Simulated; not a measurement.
# Magnetic state of FeGe from several starts, part 2 of 2

A self-consistent run ends on one state, which hangs on the start. Several orders of FeGe are therefore started and their energies compared.

Plane-wave spin-polarised DFT; first run at PBEsol; each input names its own settings.

So far, largest site moment (μB): step 2 (run 1 (ferro +++)) 1.47; step 3 (run 2 (ferri ++−)) 1.47.

## Step 4: Order 3, typed as antiferro q=(0,1/2,0) +−+−−+

Level of this step: PBEsol; plane-wave spin-polarised DFT, collinear, default PAW files, self-consistent single point.

Wavevectors q are in fractions of the reciprocal vectors of the first cell as typed.

This order needs a doubled cell of 12 atoms.

Input file input.yaml:

```yaml
crystal:
  lattice:
    - [4.9976023358, 0.0, 0.0]
    - [-4.9976023358, 8.6561011616, 0.0]
    - [0.0, 0.0, 4.11576135]
  atoms:
    - { symbol: Fe, position: [0.5, 0.0, 0.0], spin: 2.8 }
    - { symbol: Fe, position: [0.5, 0.5, 0.0], spin: -2.8 }
    - { symbol: Fe, position: [0.5, 0.25, 0.0], spin: 2.8 }
    - { symbol: Fe, position: [0.5, 0.75, 0.0], spin: -2.8 }
    - { symbol: Fe, position: [0.0, 0.25, 0.0], spin: -2.8 }
    - { symbol: Fe, position: [0.0, 0.75, 0.0], spin: 2.8 }
    - { symbol: Ge, position: [0.0, 0.0, 0.0] }
    - { symbol: Ge, position: [0.0, 0.5, 0.0] }
    - { symbol: Ge, position: [0.33333333, 0.333333335, 0.5] }
    - { symbol: Ge, position: [0.33333333, 0.833333335, 0.5] }
    - { symbol: Ge, position: [0.66666667, 0.166666665, 0.5] }
    - { symbol: Ge, position: [0.66666667, 0.666666665, 0.5] }
magnetization:
  spin_polarized: true
kpoints:
  mp_grid: { grid: [8, 4, 8] }
hamiltonian:
  xc: pbesol
scf:
  occupations: { method: fermi_dirac, width: 0.15 }
  lower_state_search: "off"
checkpoint:
  write: ground.run
  compress: false
  write_wavefunctions: false
  write_every: 100000
```

Run with:

```bash
> dft run input.yaml --threads 4 --pin off --max-ram 8192MiB --backend cpu --events-out ev --progress --plain --runs-dir out
```

Numbers of over 12 decimals in the logs are rounded to 6 here.

What it wrote:

```text
[...]
Crystal: 12 atoms, lattice volume = 178.047 Å³
Basis set: ecut = 420 eV, 3445 PW (Γ)
Bands: 121, of which v1, the nominal top of the filled ones, is band 90 counted from 1 (89 counted from 0)
Symmetry: 4 space group operations
[...]
k-points: 65 of 256 (time reversal used)
[...]
Starting moments: Σ|m| = 16.8 μB on 6 of 12 sites
[...]
Free energy (F): -52215.617112 eV
[...]
Internal energy: -52214.498460 eV  (E = F + TS)
E sigma→0 (E₀):  -52215.057786 eV
Entropy (-TS):   -1.118652 eV (-93.221 meV/atom)
Fermi energy:    13.995794 eV
[...]
[key lines of the parts left out:]
SCF converged after 27 iterations
Magnetization: 0.0000 μB (90.0000 up, 90.0000 down)
```

Wall time 94 s (4 threads of Arm Neoverse V1, shared host); peak memory 1.8 GiB; 6.2 min of CPU time.

Site moment by atom:

```csv
atom,site moment (μB)
Fe1,1.58
Fe2,-1.58
Fe3,0.90
Fe4,-0.90
Fe5,-0.90
Fe6,0.90
Ge7,-0.02
Ge8,0.02
Ge9,0.01
Ge10,-0.01
Ge11,-0.01
Ge12,0.01
```

The run ends antiferromagnetic, with moments up to 1.58 μB, 60.5 meV an atom above the first run in free energy.

## Step 5: Order 4, typed as antiferro q=(0,0,1/2) +−+−−+

The cell is doubled to 12 atoms to hold this order.

This run holds the same structure in another cell (b 9.995 → 4.998 Å, c 4.116 → 8.232 Å).

input.yaml, the sections that differ from step 4:

```yaml
crystal:
  lattice:
    - [4.9976023358, 0.0, 0.0]
    - [-2.4988011679, 4.3280505808, 0.0]
    - [0.0, 0.0, 8.2315227]
  atoms:
    - { symbol: Fe, position: [0.5, 0.0, 0.0], spin: 2.8 }
    - { symbol: Fe, position: [0.5, 0.0, 0.5], spin: -2.8 }
    - { symbol: Fe, position: [0.5, 0.5, 0.0], spin: 2.8 }
    - { symbol: Fe, position: [0.5, 0.5, 0.5], spin: -2.8 }
    - { symbol: Fe, position: [0.0, 0.5, 0.0], spin: -2.8 }
    - { symbol: Fe, position: [0.0, 0.5, 0.5], spin: 2.8 }
    - { symbol: Ge, position: [0.0, 0.0, 0.0] }
    - { symbol: Ge, position: [0.0, 0.0, 0.5] }
    - { symbol: Ge, position: [0.33333333, 0.66666667, 0.25] }
    - { symbol: Ge, position: [0.33333333, 0.66666667, 0.75] }
    - { symbol: Ge, position: [0.66666667, 0.33333333, 0.25] }
    - { symbol: Ge, position: [0.66666667, 0.33333333, 0.75] }
kpoints:
  mp_grid: { grid: [8, 8, 4] }
# magnetization, hamiltonian, scf, checkpoint: as in step 4
```

What it wrote:

```text
band count auto-derived: 121 (N_el = 180.0; filled up to band 90; 119 by the electrons, moments and atoms)
Engine: dft, aarch64-unknown-linux-gnu
Pseudopotentials: kind: paw
Pseudopotential: Fe, paw, valence charge 16, recommended cutoff 420 eV (normal), Fe.paw
Pseudopotential: Ge, paw, valence charge 14, recommended cutoff 420 eV (normal), Ge.paw
Functional definition: PBEsol
  exchange = pbesol_x
[...]
k-point 0 ↑: bands = [... 86 lower, 12.9247, 13.1599, 13.1599, 13.7122, 14.3226, 14.3597, 14.4763, 14.4763, ... 27 higher]
  k-point 1 ↑: bands = [... 86 lower, 12.9239, 13.6716, 13.6716, 13.8456, 14.3597, 14.4417, 14.4744, 14.4744, ... 27 higher]
  k-point 2 ↑: bands = [... 86 lower, 12.9229, 13.9737, 14.3317, 14.3317, 14.3597, 14.4446, 14.4447, 14.5641, ... 27 higher]
  k-point 62 ↓: bands = [... 86 lower, 13.4117, 13.5235, 14.0006, 14.0187, 14.0524, 14.4592, 14.5664, 14.6166, ... 27 higher]
[key lines of the parts left out:]
SCF converged after 54 iterations
Magnetization: 0.0000 μB (90.0000 up, 90.0000 down)
Free energy (F): -52216.415304 eV
Fermi energy:    14.154916 eV
```

The job ended after 6.4 min (4 threads; peak memory 4.4 GiB).

The run was cut off at the time limit after its SCF loop had closed; no result of it is taken.

## Step 6: Energies of the orders

Lowest of the starts tried; no proof of the ground state; «order kept» is no where a typed moment turned over or fell under 0.15 μB. Ranking, by row:

```csv
typed order,final state,order kept,energy over the lowest (meV an atom),energy (meV a magnetic atom),largest moment (μB),net moment (μB a cell),atoms
ferro +++,ferromagnetic,yes,0,0,1.472,4.157,6
ferri ++-,ferromagnetic,no,0,0,1.472,4.157,6
"antiferro q=(0,1/2,0) +-+--+",antiferromagnetic,yes,60.53,121.1,1.578,0,12
```

## Step 7: What came out

```yaml
lowest_of_the_finished_runs: ferromagnetic (typed ferro +++)
largest_site_moment_in_that_state: 1.47 μB
net_moment_a_cell_in_that_state: 4.16 μB
next_state: antiferromagnetic, 121 meV a magnetic atom higher
```

**Reading.** Of the runs that finished, the ferromagnetic state from the start «ferro +++» lies lowest, with moments up to 1.47 μB, 121 meV a magnetic atom below the next, an antiferromagnetic state. The ranking misses a lower state: the start «antiferro q=(0,0,1/2) +−+−−+» had converged 6.0 meV an atom below the lowest ranked state before its run was cut in a later stage. When it was cut no result file was written. 1 of 3 starts lost or turned typed moments, so their energies belong to the state reached, not the one typed. A coupling run on the lowest state with moments reads a negative rotation (-34 meV a cell at q = (0.00, 0.00, -0.50) of its cell, a point of a coarse mesh), so another order, collinear or not, may lie lower; for orders in the ranking the self-consistent energies outweigh this reading. Not in the ranking, since the run did not finish: «antiferro q=(0,0,1/2) +−+−−+». When it was cut, «antiferro q=(0,0,1/2) +−+−−+» had a Harris–Foulkes energy 6.0 meV an atom below the lowest ranked state, so the ranking may miss the ground state. These are free energies at a smearing of 0.15 eV.

Caveats: Only free energies at a smearing of 0.15 eV are compared; with states at the Fermi level the differences shift at zero width. Only the starts of this study were tried; further patterns, canted and longer-period orders are not in the ranking. This is not the lowest state: the start «antiferro q=(0,0,1/2) +−+−−+» had converged 6.0 meV an atom lower before its run was cut in a later stage, so the results are those of an excited state. The cell is a computed entry of a database, at its computed volume; whether it is the phase that this substance takes at low temperature was not checked, so the results belong to this structure alone. The program's own search for lower states was off in the run that this rests on.

[Logs and program files are shortened in this print: banners, set-up blocks, solver, clock and traceback lines can be left out without a mark of their own.]

[Logs are printed without paths, hosts, clocks, repeated set-up lines and the standing remarks that a program may print on its own settings, such as how far it seeks lower states.]

[Hosts, paths, dates, database ids (printed as entryN), source tags and the programs' standing remarks are cut or masked in the printed files.]

[Where a cell is said to come from a database of computed structures, the database is the Materials Project.]
